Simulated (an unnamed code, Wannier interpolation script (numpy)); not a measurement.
# CoO: cost and accuracy of the Hall conductivities, part 2 of 3

Cheaper and tighter settings are run for CoO. Which results move, and what do they cost?

unnamed code; PBE, plane waves, spinors with spin–orbit coupling; Wannier interpolation.

So far, gauge-invariant spread (Å²): step 3 (overlaps and projections) 10.5; step 6 (the Wannier set) 10.7.

### Step 7. Interpolation on dense meshes

Level of this step: Wannier interpolation of PBE plane-wave DFT on spinors with spin-orbit coupling, norm-conserving fully relativistic potentials; rigid bands, intrinsic parts; majority spin along the axis (Wannier interpolation script (numpy)).

The script again builds its own model from the overlaps and sums it.

File berry.in:

```
seed = w
model = projections
fermi_energy = 14.13594
temperature = 200
threads = 2
electrons = 15
moments = 0.000 0.000 2.537  -0.000 -0.000 0.653
meshes = 24 24 24  54 54 54  84 84 84
reduce_mesh = true
outer_window = -6.23 28.00
frozen_window = -6.23 15.47
subspace_iterations = 15
spread_steps = 150
start = atomic
broadening = 0.2
plane = -0.0 -0.5 -0.5  0 1 0  0 0 1
plane_points = 61
node_window = 0.2
node_mesh = 14
tight_binding_limit = true
bands_file = bands.tsv
path = 0 0 0  0.5 0 0.5  0.625 0.25 0.625  0.375 0.375 0.75  0 0 0  0.5 0.5 0.5
check_window = 1.33
```

Run with:

```sh
python berry.py berry.in
```

Numbers of over 12 decimals in the logs are rounded to 6 here.

The log of the run:

```text
Wannier interpolation of Berry-phase quantities

 bands 34, functions 20, k-points 216 (6 6 6), neighbours 8
 states in the outer window: 20 to 25; frozen: 16 to 19
 subspace: Omega_I = 11.9941 A^2 after 15 iterations; least singular value of the projections 4.25e-01; spread descent 17 steps; share on the trial orbitals 0.9943
 total spread 14.0064 A^2
   n      centre (A)                     spread (A^2)
   1    0.0000    0.0000    0.0000     1.8332
   2    0.0000    0.0000    0.0000     1.9188
   3    0.0000    0.0000    0.0000     0.4112
   4    0.0000    0.0000    0.0000     0.4520
   5    0.0000    0.0000    0.0000     0.4727
   6    0.0000    0.0000    0.0000     0.5388
[...]
sums are averaged over 16 operations of the point group (8 with time reversal)
 Fermi level of the model for 15 electrons at 200 K: 14.1395 eV (+4 meV from the typed one)

 bands on the path within 1.33 eV of the Fermi level: miss against the run's own, r.m.s. 5.3 meV, largest 47 meV (713 levels)
 model ready after 6 s

 anomalous Hall conductivity at the Fermi level (S/cm)
   mesh            T = 0: yz          zx          xy    |  T: yz          zx          xy       seconds   points summed
   24   24   24          0.0         0.0     -1043.8  |         0.0         0.0      -945.1       4.6     13824
   54   54   54          0.0         0.0     -1041.0  |         0.0         0.0      -945.4       5.5     16200
   84   84   84          0.0         0.0     -1029.1  |         0.0         0.0      -945.9      17.0     52704
 mesh 24 24 24: spin Hall z:xy x:yz y:zx    -476.2       5.0      23.8; orbital    -778.4    -914.8    -959.1; Nernst   0.000   0.000   1.905
 mesh 54 54 54: spin Hall z:xy x:yz y:zx    -476.3       4.8      23.9; orbital    -779.4    -916.4    -958.9; Nernst   0.000   0.000   1.909
 mesh 84 84 84: spin Hall z:xy x:yz y:zx    -476.5       4.8      23.8; orbital    -778.5    -916.7    -959.0; Nernst   0.000   0.000   1.902
 without the off-diagonal position elements, mesh 54 54 54, at T:         0.0         0.0      -949.1
 largest part removed by the averaging on the shifted mesh 24 24 24 (noise of model and mesh): ahc 2, shc 2, ohc 27

 at the Fermi level, T = 200 K: states below 15.000, density of states 3.299 /eV a cell
 anomalous Nernst conductivity yz zx xy (A/(m K)):     0.000     0.000     1.902
 plasma energies xx yy zz (eV):    2.188    2.188    2.236
 spin moment of the model (muB):    0.000    0.000    2.997
 orbital moment about the atoms (muB):   0.0000   0.0000   0.2113
 spin Hall conductivity ((hbar/e) S/cm); rows current, columns field
   x         0.0        0.0        0.0
             0.0        0.0        4.8
             0.0      -23.8        0.0
   y         0.0        0.0       -4.8
             0.0        0.0        0.0
            23.8        0.0        0.0
   z         0.0     -476.5        0.0
           476.5        0.0        0.0
             0.0        0.0        0.0
 orbital (atom-centred) Hall conductivity ((hbar/e) S/cm); rows current, columns field
   x         0.0        0.0        0.0
             0.0        0.0     -916.7
             0.0      959.0        0.0
   y         0.0        0.0      916.7
             0.0        0.0        0.0
          -959.0        0.0        0.0
   z         0.0     -778.5        0.0
           778.5        0.0        0.0
             0.0        0.0        0.0
[...]
curvature map on 61 x 61 points: largest |Omega| x y z (A^2)       37.2      105.0      101.7

 touching points of neighbouring bands within 0.2 eV: 40 found (5 s; the search isn't exhaustive)
    k (fractional)              lower band  E-EF (eV)  Chern number
   0.4445  -0.0555  -0.5000       15       0.127 line or unresolved
  -0.0555   0.4445  -0.5000       15       0.127 line or unresolved
   0.0555  -0.4445  -0.5000       15       0.127 line or unresolved
  -0.4445   0.0555  -0.5000       15       0.127 line or unresolved
   0.4220  -0.1901  -0.1923       14      -0.199 line or unresolved
  -0.1901   0.4220  -0.1923       14      -0.199 line or unresolved
  -0.0151  -0.0151  -0.0025       17       0.053 line or unresolved
   0.0140   0.0140   0.0004       17       0.053 line or unresolved
  -0.3858   0.4220  -0.3879       14      -0.199 line or unresolved
   0.4220  -0.3858  -0.3879       14      -0.199 line or unresolved
  -0.3858   0.0022   0.1923       14      -0.199 line or unresolved
   0.0022  -0.3858   0.1923       14      -0.199 line or unresolved
  -0.1242   0.2183   0.0941       15      -0.146 line or unresolved
   0.2183  -0.1242   0.0941       15      -0.146 line or unresolved
   0.1901  -0.0022  -0.3879       14      -0.199 line or unresolved
  -0.0022   0.1901  -0.3879       14      -0.199 line or unresolved
  -0.1901   0.0022   0.3879       14      -0.199 line or unresolved
   0.0022  -0.1901   0.3879       14      -0.199 line or unresolved
  -0.0022   0.3858  -0.1923       14      -0.199 line or unresolved
   0.3858  -0.0022  -0.1923       14      -0.199 line or unresolved
  -0.2136  -0.1215  -0.3351       15      -0.165 line or unresolved
  -0.1215  -0.2136  -0.3351       15      -0.165 line or unresolved
  -0.2426   0.1409  -0.1017       15      -0.060 line or unresolved
   0.1409  -0.2426  -0.1017       15      -0.060 line or unresolved
   0.2390   0.1378   0.3768       15      -0.072 line or unresolved
   0.1378   0.2390   0.3768       15      -0.072 line or unresolved
  -0.1502  -0.2513  -0.4015       15      -0.034 line or unresolved
  -0.2513  -0.1502  -0.4015       15      -0.034 line or unresolved
   0.1835   0.2622   0.4458       15      -0.004 line or unresolved
   0.2622   0.1835   0.4458       15      -0.004 line or unresolved
   0.2229  -0.1268   0.0961       15      -0.128 line or unresolved
  -0.1268   0.2229   0.0961       15      -0.128 line or unresolved
  -0.4220   0.1901   0.1923       14      -0.199 line or unresolved
   0.1901  -0.4220   0.1923       14      -0.199 line or unresolved
  -0.2399  -0.2377  -0.4776       15      -0.017 line or unresolved
  -0.2377  -0.2399  -0.4776       15      -0.017 line or unresolved
   0.2611   0.1958   0.4570       15      -0.005 line or unresolved
   0.2101  -0.2572  -0.0471       15      -0.009 line or unresolved
  -0.2572   0.2101  -0.0471       15      -0.009 line or unresolved
  -0.2214   0.2520   0.0306       15      -0.013 line or unresolved

 done after 44 s
```

Run time: 44 s. Hardware: 2 threads of Arm Neoverse V2, shared host; peak memory 0.36 GiB; 77 s of CPU time.

The model follows the run's bands within 1.33 eV of the Fermi energy to 5.3 meV r.m.s. and 47 meV at worst, inside the 50 and 400 meV that were set as limits.

On the meshes from coarse to fine the Hall conductivity along the spin axis at 200 K reads -945, -945 and -946 S/cm. The last step changes it by under 1 %, so at the Fermi energy the sum has settled for this model.

On the meshes from coarse to fine the spin Hall component z:xy at 200 K reads -476, -476 and -476 (hbar/e) S/cm. The last step changes it by under 1 %, so at the Fermi energy the sum has settled for this model.

### Step 8. The state with spin–orbit coupling, the unnamed code

The chain is run anew with the cutoff, the self-consistent mesh and the Wannier mesh raised together, so their effects aren't told apart.

Starting order: parallel moments, majority spin along (0.00, 0.00, 1.00).

File input.yaml:

```yaml
crystal:
  lattice:
    - [0.0, 2.1315, 2.1315]
    - [2.1315, 0.0, 2.1315]
    - [2.1315, 2.1315, 0.0]
  atoms:
    - { symbol: Co, position: [0.0, 0.0, 0.0], spin: 3.0, spin_axis: [0.0, 0.0, 1.0] }
    - { symbol: O, position: [0.5, 0.5, 0.5] }
kpoints:
  mp_grid: { grid: [11, 11, 11] }
  band_path:
    path:
      - [0.0, 0.0, 0.0]
      - [0.5, 0.0, 0.5]
      - [0.625, 0.25, 0.625]
      - [0.375, 0.375, 0.75]
      - [0.0, 0.0, 0.0]
      - [0.5, 0.5, 0.5]
    npoints: 15
scf:
  occupations: { method: fermi_dirac, width: 0.05 }
  n_extra_bands: 7
  max_iter: 120
hamiltonian:
  xc: pbe
  pseudopotentials: { kind: nc_fr }
magnetization:
  noncollinear: true
  spin_orbit: true
basis:
  ecutwfc: 1310.0
output:
  write_bands: true
  eigenvalues: true
checkpoint:
  write: ck
```

Run with:

```sh
dft run input.yaml --threads 2 --pin off --max-ram 5120MiB --backend cpu --events-out ev --progress --plain --runs-dir out
```

The log of the run:

```text
[...]
Crystal: 2 atoms, lattice volume = 19.368 Å³
Basis set: ecut = 1310 eV, 2085 PW (Γ)
Bands: 30, of which v1, the nominal top of the filled ones, is band 23 counted from 1 (22 counted from 0)
Symmetry: 8 space group operations + 8 with time reversal
[...]
k-points: 126 of 1331 (time reversal used)
Projection manifold: j_resolved (fully-relativistic pseudo-atomic orbitals)
[...]
k-point 0: bands = [... 19 lower, 11.5499, 11.5667, 13.0160, 13.0425, 13.0831, 14.1773, 14.1935, 15.0660, ... 3 higher]
  k-point 1: bands = [... 19 lower, 11.6773, 11.6957, 13.1331, 13.1571, 13.2225, 14.4754, 14.4907, 15.6407, ... 3 higher]
  k-point 2: bands = [... 19 lower, 12.4897, 12.5089, 13.3524, 13.3686, 13.4448, 15.1343, 15.1495, 16.8298, ... 3 higher]
  k-point 125: bands = [... 19 lower, 11.8659, 11.9493, 12.2163, 14.2308, 14.3128, 14.8361, 15.1418, 20.1899, ... 3 higher]
[key lines of the parts left out:]
SCF converged after 12 iterations
Magnetization: |M| = 2.9787 μB,  M = (-0.0000, -0.0000, +2.9787) μB
Free energy (F): -4612.672905 eV
Fermi energy:    14.135832 eV
```

Elapsed: 49 s, on 2 threads; peak memory 0.73 GiB.

Numbers from this step:

```
Fermi energy  : 14.14 eV
magnetization : 2.979 μB
```

The run ends ferromagnetic, in the typed pattern.

Against the run before, the free energy moves by -63 meV an atom.

### Step 9. Wannier functions

The Wannier step is made anew for this run.

Trial orbitals: Co 4s, Co 3d, O 2s and O 2p (20 spinor functions). The windows are counted from the Fermi energy of the run before: outer to 13.9 eV above it, frozen to 1.1 eV.

input.yaml, the sections that differ from step 8:

```yaml
kpoints:
  mp_grid: { grid: [11, 11, 11] }
checkpoint:
  read: ck
  post_process_only: true
output:
  wannier:
    kmesh: [7, 7, 7]
    projections:
      - { species: Co, l: s, shell: 4 }
      - { species: Co, l: d, shell: 3 }
      - { species: O, l: s, shell: 2 }
      - { species: O, l: p, shell: 2 }
    seedname: w
    disentanglement:
      window: [-6.22, 28.06]
      frozen_window: [-6.22, 15.22]
      conv_tol: 1.0e-07
      mix: 0.5
    minimise: true
    conv_tol: 1.0e-05
    max_iter: 1500
    write_tb: true
    ahc: { kmesh: [21, 21, 21], sigma_tolerance_s_per_cm: 25.0 }
# crystal, scf, hamiltonian, magnetization, basis: as in step 8
```

The log of the run:

```text
[...]
Crystal: 2 atoms, lattice volume = 19.368 Å³
Basis set: ecut = 1310 eV, 2085 PW (Γ)
Bands: 30, of which v1, the nominal top of the filled ones, is band 23 counted from 1 (22 counted from 0)
Symmetry: 8 space group operations + 8 with time reversal
[...]
k-points: 126 of 1331 (time reversal used)
Projection manifold: j_resolved (fully-relativistic pseudo-atomic orbitals)
[...]
k-point 0: bands = [... 19 lower, 11.5499, 11.5667, 13.0160, 13.0425, 13.0831, 14.1773, 14.1935, 15.0660, ... 3 higher]
  k-point 1: bands = [... 19 lower, 11.6773, 11.6957, 13.1331, 13.1571, 13.2225, 14.4754, 14.4907, 15.6407, ... 3 higher]
  k-point 2: bands = [... 19 lower, 12.4897, 12.5089, 13.3524, 13.3686, 13.4448, 15.1343, 15.1495, 16.8298, ... 3 higher]
  k-point 125: bands = [... 19 lower, 11.8659, 11.9493, 12.2163, 14.2308, 14.3128, 14.8361, 15.1418, 20.1899, ... 3 higher]
[...]
[key lines of the parts left out:]
Magnetization: |M| = 2.9787 μB,  M = (+0.0000, -0.0000, +2.9787) μB
Free energy (F): -4612.672905 eV
Fermi energy:    14.135832 eV
```

Elapsed: 83 s, on 2 threads; peak memory 1.4 GiB; 2.7 min of CPU time.

Read from the output:

```
gauge-invariant spread                         : 10.96 Å²
total spread                                   : 12.30 Å²
line searches of the spread                    : 25
subspace iterations                            : 30
mean miss of frozen states between mesh points : 4.48e-4 eV
```

The run warns that some states missed the solver's threshold; the test on the path below shows whether that reached the model.

(Continued in part 3 of 3.)

[Logs and program files are shortened in this print: banners, set-up blocks, solver, clock and traceback lines can be left out without a mark of their own.]

[Logs are printed without paths, hosts, clocks, repeated set-up lines and the standing remarks that a program may print on its own settings, such as how far it seeks lower states.]

[Hosts, paths, dates, database ids (printed as entryN), source tags and the programs' standing remarks are cut or masked in the printed files.]

[Where a cell is said to come from a database of computed structures, the database is the Materials Project.]

[Lattice constants of own cells that a recipe calls measured were typed without a cited source.]
